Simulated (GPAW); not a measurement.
An input for GPAW 26.7.0 (TiNCl (Pmmn)):

```python
import json
import numpy as np
from gpaw.mpi import world
from gpaw import GPAW

calc = GPAW('gs.gpw').fixed_density(kpts={'size': (8, 6, 4), 'gamma': True},
    nbands=127,
    convergence={'bands': 109},
    txt='nscf.txt')
calc.write('full.gpw', mode='all')
res = {}
kpts = calc.get_ibz_k_points()
res['kpts'] = kpts
res['eigenvalues'] = [calc.get_eigenvalues(kpt=k) for k in range(len(kpts))]
res['n_electrons'] = calc.get_number_of_electrons()

if world.rank == 0:
    with open('result.json', 'w') as f:
        json.dump(res, f, default=lambda x: x.tolist())
```

```sh
mpirun -n 4 gpaw python run.py
```

The stored states that it reads are on a 8×6×4 mesh. It takes space group Pmmn (No. 59, orthorhombic). Conventional cell: a = 3.258 Å, b = 3.937 Å, c = 7.803 Å, α = 90.00°, β = 90.00°, γ = 90.00°. Nearest to Ti lie 4 N at 2.01 Å and 2 Cl at 2.42 Å. N has 4 Ti at 2.01 Å nearest. Nearest to Cl lie 2 Ti at 2.42 Å. Farther neighbours and most contacts between anions are not listed.

Q: How long will it take on 4 MPI ranks of Arm Neoverse V1, shared host, and how much memory?

It took 2.8 min; on shared hardware allow 84 s to 5.6 min. Peak host memory was 1.4 GiB.

[Paths, hosts, dates, memory and timing lines, banners, echoed tables and standing remarks are left out of the program output.]

[Logs are printed without paths, hosts, clocks, repeated set-up lines and the standing remarks that a program may print on its own settings, such as how far it seeks lower states.]

[Runs of the session that timed out or met a known fault of the program may be left out.]

[Hosts, paths, dates, database ids (printed as entryN), source tags and the programs' standing remarks are cut or masked in the printed files.]
